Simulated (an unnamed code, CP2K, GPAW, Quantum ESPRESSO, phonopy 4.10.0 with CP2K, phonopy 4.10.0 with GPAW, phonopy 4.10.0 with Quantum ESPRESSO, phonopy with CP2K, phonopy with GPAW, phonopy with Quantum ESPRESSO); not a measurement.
**TlBi2 (P6/mmm): modes at Γ in several programs**

Is this structure of TlBi2 (P6/mmm) stable at the zone centre, and do the programs agree?

Main program and level: Quantum ESPRESSO 7.5; DFT LDA, scalar-relativistic, plane waves, PseudoDojo norm-conserving pseudopotentials (first level).

Report form: the programs' logs are mostly left out.

### 1. Starting point

Symmetry: P6/mmm, No. 191, hexagonal system. The conventional cell has a = 5.709 Å, b = 5.709 Å, c = 3.394 Å, α = 90.00°, β = 90.00°, γ = 120.00°. Nearest to Tl lie 2 Tl at 3.39 Å and 12 Bi at 3.71 Å. Nearest to Bi lie 5 Bi at 3.30 to 3.39 Å and 6 Tl at 3.71 Å. Farther neighbours are not listed.

### 2. A first look

A cheap run with smearing and empty bands tells whether the crystal has a gap, which sets the smearing width and the k meshes later on.

This step: DFT LDA, scalar-relativistic, plane waves, PAW; PAW set soft_1 (unnamed code).

Input file input.yaml:

```yaml
crystal:
  lattice:
    - [5.7086645, 0.0, 0.0]
    - [-2.85433225, 4.94384848, 0.0]
    - [0.0, 0.0, 3.39375558]
  atoms:
    - { symbol: Tl, position: [0.0, 0.0, 0.0] }
    - { symbol: Bi, position: [0.66666667, 0.33333333, 0.5] }
    - { symbol: Bi, position: [0.33333333, 0.66666667, 0.5] }
kpoints:
  mp_grid: { grid: [6, 6, 6] }
hamiltonian:
  xc: lda
  pseudopotentials: { kind: paw, paw: { folder: soft_1 }, xc_functional: pbe }
scf:
  occupations: { method: gaussian, width: 0.1 }
output:
  forces: true
  stress: true
  eigenvalues: true
```

On the command line:

```bash
$ dft run input.yaml --threads 4 --pin off --max-ram 9216MiB --backend cpu --events-out ev --progress --plain --runs-dir out
```

Elapsed: 1 s, on 4 threads of Arm Neoverse V2, shared host; peak memory 0.38 GiB.

Worked out from the results:

```
pressure          : -3.047 GPa
volume per atom   : 31.93 Å³
gap on the k-mesh : 0 eV
```

No gap opens on this mesh, so smearing is kept; the start stands at -3.0 GPa.

### 3. Relaxing the cell, Quantum ESPRESSO LDA

A level has its own equilibrium cell, which is sought here; levels that aren't relaxed below take the first one's cell. Plane waves with PseudoDojo NC potentials: the basis doesn't move with the atoms and converges with the cutoff.

This step: DFT LDA, scalar-relativistic, plane waves, PseudoDojo norm-conserving pseudopotentials (Quantum ESPRESSO 7.5).

Input file relax.py:

```python
import os
import numpy as np
from ase.io import read, write
from ase.calculators.espresso import Espresso, EspressoProfile
from ase.constraints import FixSymmetry
from ase.optimize import BFGS
from ase.filters import FrechetCellFilter

def calculator(label):
    return Espresso(profile=EspressoProfile(command='mpirun -n 4 pw.x -nk 4', pseudo_dir=os.path.abspath('pseudo')), directory=label,
                    pseudopotentials={'Tl': 'Tl.upf', 'Bi': 'Bi.upf'}, kpts=(9, 9, 12),
                    input_data=dict(ecutwfc=73.0, ecutrho=292.0, occupations='smearing', smearing='fd', degauss=0.00735, conv_thr=1e-10,
                                    mixing_beta=0.7, electron_maxstep=200, tprnfor=True, tstress=True, disk_io='none'))

atoms = read('POSCAR')
atoms.set_constraint(FixSymmetry(atoms, symprec=1e-3))
atoms.calc = calculator('relax')
opt = BFGS(FrechetCellFilter(atoms), trajectory='relax.traj')
if not opt.run(fmax=0.002, steps=80):
    raise RuntimeError('relaxation not converged')
print('cell', atoms.cell.cellpar().round(4), 'volume per atom', round(atoms.get_volume() / len(atoms), 4))
```

Input file POSCAR:

```
Tl Bi
 1.0000000000000000
     5.7086645000000003    0.0000000000000000    0.0000000000000000
    -2.8543322500000001    4.9438484799999998    0.0000000000000000
     0.0000000000000000    0.0000000000000000    3.3937555800000001
 Tl  Bi 
   1   2
Direct
  0.0000000000000000  0.0000000000000000  0.0000000000000000
  0.6666666700000000  0.3333333300000000  0.5000000000000000
  0.3333333300000000  0.6666666700000000  0.5000000000000000
```

On the command line:

```bash
$ python relax.py
```

The steps of the relaxation:

```csv
step,energy less that of the first step (eV),volume (Å³)
1,0.0000,95.78
2,-0.0163,94.92
3,-0.0710,88.44
4,-0.0719,89.15
5,-0.0720,89.14
6,-0.0730,89.10
7,-0.0730,89.12
```

```csv
"conventional cell, symmetrised",before,after,change
a (Å),5.709,5.602,-1.9 %
b (Å),5.709,5.602,-1.9 %
c (Å),3.394,3.279,-3.4 %
volume (Å³/atom),31.93,29.71,-7.0 %
```

The relaxed structure:

```
Tl Bi
1.0
     5.60212    0.00000    0.00000
    -2.80106    4.85158    0.00000
     0.00000    0.00000    3.27894
Tl Bi
1 2
Cartesian
  0.0000 0.0000 0.0000
  2.8011 1.6172 1.6395
  0.0000 3.2344 1.6395
```

Numbers from this step:

| Item | Value |
| --- | --- |
| volume per atom | 29.71 Å³ |

The cutoff is raised for this step, since the stress converges more slowly than the forces and a low one would shrink the cell.

### 4. Displaced cells, Quantum ESPRESSO LDA (own cell)

At the zone centre all cells move alike, so single atoms of the unit cell are moved, by 0.02 Å along the few directions that symmetry leaves unlike.

Input file forces.py:

```python
import os
import numpy as np
from ase.io import read, write
from ase.calculators.espresso import Espresso, EspressoProfile
from glob import glob

def calculator(label):
    return Espresso(profile=EspressoProfile(command='mpirun -n 4 pw.x -nk 4', pseudo_dir=os.path.abspath('pseudo')), directory=label,
                    pseudopotentials={'Tl': 'Tl.upf', 'Bi': 'Bi.upf'}, kpts=(9, 9, 12),
                    input_data=dict(ecutwfc=62.0, ecutrho=248.0, occupations='smearing', smearing='fd', degauss=0.00735, conv_thr=1e-10,
                                    mixing_beta=0.7, electron_maxstep=200, tprnfor=True, tstress=False, disk_io='none'))

forces = []
for name in sorted(glob('POSCAR-*')):
    atoms = read(name, format='vasp')
    atoms.calc = calculator(name.replace('POSCAR', 'disp'))
    forces.append(atoms.get_forces())
    print(name, 'energy', round(atoms.get_potential_energy(), 6), 'eV  largest force', round(float(abs(forces[-1]).max()), 5), 'eV/A', flush=True)
np.save('forces.npy', np.array(forces))
```

Input file POSCAR:

```
Tl Bi
 1.0000000000000000
     5.6021206261746830    0.0000000000000000    0.0000000000000000
    -2.8010603130873410    4.8515787773320627    0.0000000000000000
     0.0000000000000000    0.0000000000000000    3.2789350999999991
 Tl  Bi 
   1   2
Direct
  0.0000000000000000  0.0000000000000000  0.0000000000000000
  0.6666666666666666  0.3333333333333333  0.5000000000000000
  0.3333333333333333  0.6666666666666666  0.5000000000000000
```

Input file displace.py:

```python
import phonopy
from phonopy.interface.calculator import read_crystal_structure, write_supercells_with_displacements

cell, info = read_crystal_structure('POSCAR', interface_mode='vasp')
ph = phonopy.Phonopy(cell, supercell_matrix=[1, 1, 1], primitive_matrix='P')
ph.generate_displacements(distance=0.02)
write_supercells_with_displacements('vasp', ph.supercell, ph.supercells_with_displacements)
ph.save('phonopy_disp.yaml')
print(len(ph.supercells_with_displacements), 'displaced supercells of', len(ph.supercell), 'atoms')
```

On the command line:

```bash
$ python displace.py
$ python forces.py
```

The largest force components lie between 0.028 and 0.054 eV/Å.

### 5. From forces to phonons, Quantum ESPRESSO LDA (own cell)

Forces over shifts give the constants, symmetry fills in the rest, and the drift of the forces is removed so that the acoustic modes vanish at Γ.

Input file phonons.py:

```python
import numpy as np
import phonopy

ph = phonopy.load('phonopy_disp.yaml', produce_fc=False, is_nac=False)
f = np.load('forces.npy')
ph.forces = f - f.mean(axis=1, keepdims=True)
ph.produce_force_constants()
ph.symmetrize_force_constants()
ph.run_qpoints([[0, 0, 0]])
print('THz', np.round(ph.qpoints.frequencies[0], 3))
ph.set_irreps([0, 0, 0], degeneracy_tolerance=0.05)
ph.show_irreps()
```

On the command line:

```bash
$ python phonons.py
```

Numbers from this step:

| Quantity | Value |
| --- | --- |
| highest optical zone-centre mode (no LO-TO term) | 83.61 cm⁻¹ |
| lowest optical zone-centre mode | 27.46 cm⁻¹ |

No LO-TO term; unit eigenvectors of the mass-weighted matrix. The modes at Γ (shares of kinetic energy by element, %):

```csv
mode,frequency (cm⁻¹),Tl %,Bi %
1,0.0,33,67
2,0.0,33,67
3,0.0,33,67
4,27.5,0,100
5,29.8,67,33
6,57.2,67,33
7,57.2,67,33
8,83.6,0,100
9,83.6,0,100
```

Displacements in mode 4 (27.5 cm⁻¹), the largest set to 1:
```
Tl1  0.00  0.00  0.00
Bi2  0.00  0.00  1.00
Bi3  0.00  0.00 -1.00
```

Displacements in mode 9 (83.6 cm⁻¹), the largest set to 1:
```
Tl1  0.00  0.00  0.00
Bi2 -0.69  1.00  0.00
Bi3  0.69 -1.00  0.00
```

The lowest optical mode at Γ lies at 27 cm⁻¹.

### 6. Displaced cells, GPAW LDA

Plane waves don't move with the atoms and converge with the cutoff; the PAW setups add fixed atomic parts.

This step: DFT LDA, scalar-relativistic, plane waves, GPAW PAW setups (GPAW 26.7.0).

Input file forces.py:

```python
import os
import numpy as np
from ase.io import read, write
from gpaw import GPAW, PW, FermiDirac
from glob import glob
from ase.parallel import parprint, world

def calculator(label):
    return GPAW(mode=PW(600), xc='LDA', kpts={'size': (9, 9, 12), 'gamma': True}, occupations=FermiDirac(0.1),
                convergence={'forces': 1e-4, 'density': 1e-7}, maxiter=200, txt=label + '.txt')

forces = []
for name in sorted(glob('POSCAR-*')):
    atoms = read(name, format='vasp')
    atoms.calc = calculator(name.replace('POSCAR', 'disp'))
    forces.append(atoms.get_forces())
    parprint(name, 'energy', round(atoms.get_potential_energy(), 6), 'eV  largest force', round(float(abs(forces[-1]).max()), 5), 'eV/A', flush=True)
if world.rank == 0:
    np.save('forces.npy', np.array(forces))
```

POSCAR is that of step 4.

displace.py is that of step 4.

On the command line:

```bash
$ python displace.py
$ mpirun -n 4 gpaw python forces.py
```

Worked out from the results:

```
net force left over, by displaced cell : 0, 0 eV/Å
```

The largest force components lie between 0.028 and 0.052 eV/Å.

### 7. From forces to phonons, GPAW LDA

phonons.py is that of step 5.

On the command line:

```bash
$ python phonons.py
```

Numbers from this step:

* highest optical zone-centre mode (no LO-TO term): 82.47 cm⁻¹
* lowest optical zone-centre mode: 27.86 cm⁻¹

No LO-TO term; unit eigenvectors of the mass-weighted matrix. The modes at Γ (shares of kinetic energy by element, %):

| mode | frequency (cm⁻¹) | Tl % | Bi % |
| --- | --- | --- | --- |
| 1 | 0.0 | 33 | 67 |
| 2 | 0.0 | 33 | 67 |
| 3 | 0.0 | 33 | 67 |
| 4 | 27.9 | 0 | 100 |
| 5 | 28.7 | 67 | 33 |
| 6 | 57.1 | 67 | 33 |
| 7 | 57.1 | 67 | 33 |
| 8 | 82.5 | 0 | 100 |
| 9 | 82.5 | 0 | 100 |

The highest optical mode goes from 83.6 cm⁻¹ in the first level to 82.5 cm⁻¹ in the same cell.

### 8. The two compared: Quantum ESPRESSO LDA PseudoDojo 62 (own cell) and GPAW LDA 600

Modes are matched by rank at each shared wavevector, so modes of unlike symmetry can be paired where their order differs.

Worked out from the results:

```yaml
root_mean_square_difference: 0.83 cm⁻¹
largest_difference: 1.15 cm⁻¹
```

Mode numbers are those of the first run; the acoustic modes at Γ are left out. Frequencies side by side, by row:

```
q (reciprocal lattice)  mode  Quantum ESPRESSO LDA PseudoDojo 62 (own cell) (cm⁻¹)  GPAW LDA 600 (cm⁻¹)
                 0 0 0     4                                                 27.46                27.86
                 0 0 0     5                                                 29.81                28.66
                 0 0 0     6                                                 57.24                57.08
                 0 0 0     7                                                 57.24                57.08
                 0 0 0     8                                                 83.61                82.47
                 0 0 0     9                                                 83.61                82.47
```

The largest difference on the solved modes is 1.15 cm⁻¹, 1.4 % of the first level's highest frequency.

### 9. Displaced cells, CP2K LDA DZVP-MOLOPT-SR-GTH

Gaussian orbitals (DZVP-MOLOPT-SR-GTH) carry the states and a plane-wave grid the density; both limit the forces.

This step: DFT LDA, Gaussian and plane waves, DZVP-MOLOPT-SR-GTH basis, GTH pseudopotentials (CP2K 2026.2).

Input file forces.py:

```python
import os
import numpy as np
from ase.io import read, write
from ase.units import Rydberg
from ase.calculators.cp2k import CP2K
from glob import glob

INP = '''&FORCE_EVAL
 &DFT
  &XC
   &XC_FUNCTIONAL PADE
   &END
  &END
  &MGRID
   REL_CUTOFF 60
  &END
  &QS
   EPS_DEFAULT 1E-12
  &END
  &KPOINTS
   SCHEME MONKHORST-PACK 9 9 12
   GAMMA_CENTERED T
  &END
  &SCF
   EPS_SCF 2E-8
   SCF_GUESS ATOMIC
   ADDED_MOS 8
   &DIAGONALIZATION
   &END
   &MIXING
    METHOD BROYDEN_MIXING
    ALPHA 0.2
    NBUFFER 10
   &END
   &SMEAR
    METHOD FERMI_DIRAC
    ELECTRONIC_TEMPERATURE 1160
   &END
  &END
 &END
&END'''

def calculator(label):
    return CP2K(command='mpirun -n 4 cp2k.psmp -s', label=label, xc=None, basis_set='DZVP-MOLOPT-SR-GTH', basis_set_file='BASIS_MOLOPT',
                potential_file='GTH_POTENTIALS', pseudo_potential='GTH-PADE', cutoff=800 * Rydberg, max_scf=200,
                stress_tensor=False, print_level='MEDIUM', inp=INP)

forces = []
for name in sorted(glob('POSCAR-*')):
    atoms = read(name, format='vasp')
    atoms.calc = calculator(name.replace('POSCAR', 'disp'))
    forces.append(atoms.get_forces())
    print(name, 'energy', round(atoms.get_potential_energy(), 6), 'eV  largest force', round(float(abs(forces[-1]).max()), 5), 'eV/A', flush=True)
    atoms.calc.close()
np.save('forces.npy', np.array(forces))
```

POSCAR is that of step 6.

displace.py is that of step 6.

On the command line:

```bash
$ python displace.py
$ python forces.py
```

The largest force components lie between 0.031 and 0.054 eV/Å.

### 10. From forces to phonons, CP2K LDA DZVP-MOLOPT-SR-GTH

phonons.py is that of step 7.

On the command line:

```bash
$ python phonons.py
```

Numbers from this step:

```yaml
highest_optical_zone_centre_mode_no_lo_to_term: 83.49 cm⁻¹
lowest_optical_zone_centre_mode: 27.34 cm⁻¹
```

No LO-TO term; unit eigenvectors of the mass-weighted matrix. Modes at Γ, with each element's share of the kinetic energy:

```
mode  frequency (cm⁻¹)  Tl %  Bi %
   1               0.0    33    67
   2               0.0    33    67
   3               0.0    33    67
   4              27.3     0   100
   5              29.5    67    33
   6              59.8    67    33
   7              59.8    67    33
   8              83.5     0   100
   9              83.5     0   100
```

The highest optical mode goes from 83.6 cm⁻¹ in the first level to 83.5 cm⁻¹ in the same cell.

### 11. Side by side: Quantum ESPRESSO LDA PseudoDojo 62 (own cell) and CP2K LDA DZVP-MOLOPT-SR-GTH 800

Modes are paired by rank here, not by symmetry.

Numbers from this step:

- root-mean-square difference: 1.49 cm⁻¹
- largest difference: 2.56 cm⁻¹

Mode numbers are those of the first run; the acoustic modes at Γ are left out. Frequencies side by side, by row:

| q (reciprocal lattice) | mode | Quantum ESPRESSO LDA PseudoDojo 62 (own cell) (cm⁻¹) | CP2K LDA DZVP-MOLOPT-SR-GTH 800 (cm⁻¹) |
| --- | --- | --- | --- |
| 0 0 0 | 4 | 27.46 | 27.34 |
| 0 0 0 | 5 | 29.81 | 29.48 |
| 0 0 0 | 6 | 57.24 | 59.8 |
| 0 0 0 | 7 | 57.24 | 59.8 |
| 0 0 0 | 8 | 83.61 | 83.49 |
| 0 0 0 | 9 | 83.61 | 83.49 |

The largest difference on the solved modes is 2.6 cm⁻¹, 3.1 % of the first level's highest frequency.

### 12. All levels side by side

Results are set side by side.

Optical modes at the zone centre, no LO-TO term. Levels:

```
                                        level  volume (Å³/atom)  highest (cm⁻¹)  median (cm⁻¹)  lowest optical (cm⁻¹)  imaginary modes
Quantum ESPRESSO LDA PseudoDojo 62 (own cell)             29.71            83.6           57.2                   27.5                0
                                 GPAW LDA 600             29.71            82.5           57.1                   27.9                0
              CP2K LDA DZVP-MOLOPT-SR-GTH 800             29.71            83.5           59.8                   27.3                0
```

The highest mode spans 82.5 to 83.6 cm⁻¹ over the rows.

### 13. What came out

| Quantity | Value |
| --- | --- |
| space group after relaxation | P6/mmm |
| highest and lowest optical mode, Quantum ESPRESSO LDA PseudoDojo 62 (own cell) | 84 and 28 cm⁻¹ |
| highest and lowest optical mode, GPAW LDA 600 | 82 and 28 cm⁻¹ |
| highest and lowest optical mode, CP2K LDA DZVP-MOLOPT-SR-GTH 800 | 84 and 27 cm⁻¹ |
| highest optical zone-centre mode (no LO-TO term) (first level) | 83.6 cm⁻¹ |

In words: With Quantum ESPRESSO LDA the optical modes of TlBi2 at the zone centre run from 27 to 84 cm⁻¹, so it is stable at Γ. In the first level's cell, GPAW LDA 600 misses Quantum ESPRESSO LDA PseudoDojo 62 by 0.99 %, and CP2K LDA DZVP-MOLOPT-SR-GTH 800, the farthest, misses it by 1.8 % of its highest frequency (root mean square). GPAW LDA 600 and CP2K LDA DZVP-MOLOPT-SR-GTH 800 stand 2.1 % apart by the same measure. Where modes are paired by rank, a crossing of modes can hide larger changes than these shares show. No row of the table has an imaginary mode at the zone centre; other wavevectors were not solved. These are harmonic frequencies at zero temperature: anharmonic shifts and linewidths and thermal expansion are left out. Spin-orbit coupling is left out, which can matter for the heavy elements here. In a metal the frequencies hang on the k mesh and the smearing, most of all near Kohn anomalies. The runs are without spin polarisation, although the cell has an odd electron count or an open d or f shell, so a magnetic state was not tested. The unnamed code's run uses PAW files made for PBE under another functional. The structure comes from a database and need not be the phase that is stable at ambient conditions. The electrons are smeared by 0.0999611 and 0.1 eV in the forces, which acts like an electron temperature; in a metal or semimetal, modes can move by several per cent with it and with the k mesh.

[Host names and launcher messages were left out of these logs when they were recorded.]

[Logs are printed without paths, hosts, clocks, repeated set-up lines and the standing remarks that a program may print on its own settings, such as how far it seeks lower states.]

[Hosts, paths, dates, database ids (printed as entryN), source tags and the programs' standing remarks are cut or masked in the printed files.]
